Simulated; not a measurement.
# Band gap of SiS2 (layers cut from the bulk crystal) from density functionals to GW

Aim: the gap of SiS2 (layers cut from the bulk crystal) at several levels of theory on one structure, with the time that each takes.

Program: an electronic-structure code. Level of theory: density functionals, hybrids and G0W0, plane waves, PAW. Results are calculated unless marked as measured.

Most raw output is cut from this account.

## Step 1: Starting point

The cell holds 12 atoms: 8 S and 4 Si. Cell: a = 7.683 Å, b = 5.859 Å, c = 29.500 Å, α = 90.0°, β = 90.0°, γ = 90.0°. It derives from SiS2. Vacuum lies along c.

The structure was relaxed with PBE-D3(BJ). At the settings of the band run the largest force is still 0.09 eV/Å. The runs that relaxed it are not among those shown. The Coulomb interaction is cut off across the vacuum.

## Step 2: PBE on the 2×4×1 mesh

Levels along a band path, at the cheap level, show where the edges lie and whether the meshes to come will hold them.

This step: DFT, PBE, plane waves, PAW; PAW set soft_1.

Contents of input.yaml:

```yaml
crystal:
  lattice:
    - [7.6832864117, 0.0, 0.0]
    - [0.0, 5.8594174778, 0.0]
    - [0.0, 0.0, 29.5]
  atoms:
    - { symbol: S, position: [0.6381132461, 0.0111577225, 0.4465568586] }
    - { symbol: S, position: [0.8618867539, 0.5111577225, 0.4465568586] }
    - { symbol: S, position: [0.1117276746, 0.9868682751, 0.4538040916] }
    - { symbol: S, position: [0.3882723254, 0.4868682751, 0.4538040916] }
    - { symbol: Si, position: [0.864250612, 0.8502751784, 0.4741294159] }
    - { symbol: Si, position: [0.635749388, 0.3502751784, 0.4741294159] }
    - { symbol: Si, position: [0.364250612, 0.5209850416, 0.5258705841] }
    - { symbol: Si, position: [0.135749388, 0.0209850416, 0.5258705841] }
    - { symbol: S, position: [0.8882723254, 0.8843919449, 0.5461959084] }
    - { symbol: S, position: [0.6117276746, 0.3843919449, 0.5461959084] }
    - { symbol: S, position: [0.1381132461, 0.3601024975, 0.5534431414] }
    - { symbol: S, position: [0.3618867539, 0.8601024975, 0.5534431414] }
  periodic: [true, true, false]
kpoints:
  mp_grid: { grid: [2, 4, 1] }
  band_path:
    path: [[0, 0, 0], [0.5, 0, 0], [0.5, 0.5, 0], [0, 0.5, 0], [0, 0, 0]]
    npoints: 10
hamiltonian:
  xc: pbe
  pseudopotentials: { kind: paw, paw: { folder: soft_1 } }
scf:
  occupations: { method: fermi_dirac, width: 0.02 }
  n_extra_bands: 8
output:
  eigenvalues: true
  forces: true
  stress: true
  write_density: true
  write_potential: true
  elf: true
  volumetric_format: npy
```

Command:

```
> dft run input.yaml --threads 4 --pin off --max-ram 17510MiB --backend cpu --events-out ev --progress --plain --runs-dir out
```

It took 30 s on 4 threads of Arm Neoverse V1, shared host; peak memory 2.1 GiB.

Numbers from this step:

- filled bands: 32
- gap: 3.285 eV
- valence top at: k = (0.500, 0.350, 0.000)
- conduction bottom at: k = (0.000, 0.450, 0.000)
- least direct gap: 3.478 eV
- cell height: 29.50 Å
- thickness between outer atoms: 3.153 Å
- ionisation potential (top face): 6.483 eV
- electron affinity (top face): 3.197 eV

The gap is indirect, with the least direct gap 0.19 eV higher.

## Step 3: HSE06 on the 2×2×1 mesh

HSE06 mixes in a quarter of exact exchange at short range. Exchange couples all pairs of k points, which makes a full band path dear, so levels are read on the mesh and at chosen points.

This step: DFT, HSE06, plane waves, PAW; PAW set soft_1.

Changes to input.yaml since step 2:

```diff
@@ -20,19 +20,20 @@
 kpoints:
-  mp_grid: { grid: [2, 4, 1] }
+  mp_grid: { grid: [2, 2, 1] }
   band_path:
-    path: [[0, 0, 0], [0.5, 0, 0], [0.5, 0.5, 0], [0, 0.5, 0], [0, 0, 0]]
-    npoints: 10
+    path:
+      - [0.0, 0.0, 0.0]
+      - [0.5, 0.0, 0.0]
+      - [0.5, 0.5, 0.0]
+      - [0.0, 0.5, 0.0]
+      - [0.5, 0.35, 0.0]
+      - [0.0, 0.45, 0.0]
+    npoints: 1
 hamiltonian:
-  xc: pbe
+  xc: hse06
   pseudopotentials: { kind: paw, paw: { folder: soft_1 } }
 scf:
-  occupations: { method: fermi_dirac, width: 0.02 }
+  occupations: { method: fixed }
   n_extra_bands: 8
+  convergence: { dr2_threshold: 1.0e-10 }
 output:
   eigenvalues: true
-  forces: true
-  stress: true
-  write_density: true
-  write_potential: true
-  elf: true
-  volumetric_format: npy
```

The job ended after 7 min (4 threads; peak memory 2.9 GiB).

Numbers from this step:

* gap: 4.384 eV
* valence top at: k = (0.500, 0.350, 0.000)
* conduction bottom at: k = (0.000, 0.450, 0.000)
* least direct gap: 4.588 eV
* cell height: 29.50 Å
* thickness between outer atoms: 3.153 Å
* ionisation potential (top face): 7.225 eV
* electron affinity (top face): 2.840 eV
* exact-exchange fraction: 0.25

The gap stands +1.10 eV against PBE.

## Step 4: PBE0 on the 2×2×1 mesh

PBE0 differs from HSE06 by long-range exchange, so the pair shows what that tail is worth.

This step: DFT, PBE0, plane waves, PAW; PAW set soft_1.

Changes to input.yaml since step 3:

```diff
@@ -31,3 +31,3 @@
 hamiltonian:
-  xc: hse06
+  xc: pbe0
   pseudopotentials: { kind: paw, paw: { folder: soft_1 } }
@@ -36,4 +36,7 @@
   n_extra_bands: 8
-  convergence: { dr2_threshold: 1.0e-10 }
 output:
   eigenvalues: true
+  write_density: true
+  write_potential: true
+  elf: true
+  volumetric_format: npy
```

Elapsed: 7 min, on 4 threads; peak memory 2.9 GiB.

Numbers from this step:

```yaml
gap: 5.109 eV
valence_top_at: k = (0.500, 0.350, 0.000)
conduction_bottom_at: k = (0.000, 0.450, 0.000)
least_direct_gap: 5.325 eV
ionisation_potential_top_face: 7.599 eV
electron_affinity_top_face: 2.490 eV
```

The gap stands +1.82 eV against PBE.

## Step 5: G0W0@PBE, 2×2×1 mesh, 910 empty bands, screening to 45 eV, PAW set soft_1 files

G0W0 replaces the xc potential by the self-energy, built once from these orbitals. Only a window of levels is corrected, while the sums run over the empty bands that the input names. This step takes PAW set soft_1 files.

This step: G0W0 on PBE, plane waves, PAW; PAW set soft_1.

Changes to input.yaml since step 4:

```diff
@@ -21,13 +21,4 @@
   mp_grid: { grid: [2, 2, 1] }
-  band_path:
-    path:
-      - [0.0, 0.0, 0.0]
-      - [0.5, 0.0, 0.0]
-      - [0.5, 0.5, 0.0]
-      - [0.0, 0.5, 0.0]
-      - [0.5, 0.35, 0.0]
-      - [0.0, 0.45, 0.0]
-    npoints: 1
 hamiltonian:
-  xc: pbe0
+  xc: pbe
   pseudopotentials: { kind: paw, paw: { folder: soft_1 } }
@@ -35,8 +26,8 @@
   occupations: { method: fixed }
-  n_extra_bands: 8
-output:
-  eigenvalues: true
-  write_density: true
-  write_potential: true
-  elf: true
-  volumetric_format: npy
+  convergence: { dr2_threshold: 1.0e-10 }
+gw:
+  n_empty_bands: 910
+  ecut_chi: 45.0
+  qp_bands: [v4, c4]
+  qp_kpoints: band_edges
+  screening: { model: contour_deformation }
```

Elapsed: 9.9 min, on 4 threads; peak memory 12 GiB; 39 min of CPU time.

This step gave:

* bands summed: 942
* plane waves in the screening matrix: 923
* G0W0 gap on the mesh: 5.436 eV
* k of the valence top: -0.5, -0.5, 0
* k of the conduction bottom: 0, -0.5, 0
* starting gap on the mesh: 3.344 eV
* least direct G0W0 gap on the computed points: 5.590 eV

The gap on the mesh goes from 3.34 eV to 5.44 eV, a correction of +2.09 eV. Between the two edge states, bare exchange in place of the xc potential would open the gap by 7.70 eV, and correlation takes back 5.60 eV. The start differs from the 3.29 eV found before because this mesh misses an edge.

## Step 6: Gap and cost by level

Times are wall times on 4 threads of Arm Neoverse V1, shared host, good to a factor of about two. G0W0 rows are gaps on the mesh, lowered by the amount that the mesh misses the start's edges, a rough step that assumes the same correction there, and left as they are where G0W0 moved an edge. Each GW time includes its own self-consistent start, and the row with a band path holds that path's cost.

| level | mesh | empty bands, cutoff | gap (eV) | least direct gap (eV) | time |
| --- | --- | --- | --- | --- | --- |
| PBE | 2×4×1 | - | 3.29 | 3.48 | 30 s |
| HSE06 | 2×2×1 | - | 4.38 | 4.59 | 7 min |
| PBE0 | 2×2×1 | - | 5.11 | 5.33 | 7 min |
| G0W0@PBE | 2×2×1 | 910, 45 eV | 5.38 | - | 9.9 min |

## Step 7: Results

| Quantity | Value |
| --- | --- |
| PBE | 3.29 eV |
| HSE06 | 4.38 eV |
| PBE0 | 5.11 eV |
| G0W0@PBE | 5.38 eV (942 bands) |
| how G0W0 is read | gap on the mesh, lowered by the amount that the mesh misses the start's edges, a rough step that assumes the same correction there |
| known limits | not at the basis limit; coarse mesh for a sheet |

In words: No functional comes within 0.25 eV of G0W0@PBE. Of the functionals, PBE0 lies nearest G0W0@PBE (−0.27 eV). PBE0 lies 0.72 eV above HSE06, from the long-range exchange that HSE06 screens away. Bands and cutoff are finite, so the gap is not at the basis limit. The miss can reach some tenths of an eV and take either sign; the mesh is an error of its own. Mesh or cutoff lie under what a gap needs, so these runs test behaviour and cost; their gaps are not to be quoted. The mesh in the plane is coarse for a sheet; gap and any exciton binding can still move on denser ones.

[Paths, hosts, dates, memory and timing lines, banners, echoed tables and standing remarks are left out of the program output.]

[Logs are printed without paths, hosts, clocks, repeated set-up lines and the standing remarks that a program may print on its own settings, such as how far it seeks lower states.]

[Runs of the session that timed out or met a known fault of the program may be left out.]

[Cells called generated may have been cut or substituted from an entry of the Crystallography Open Database or the Materials Project.]

[Hosts, paths, dates, database ids (printed as entryN), source tags and the programs' standing remarks are cut or masked in the printed files.]
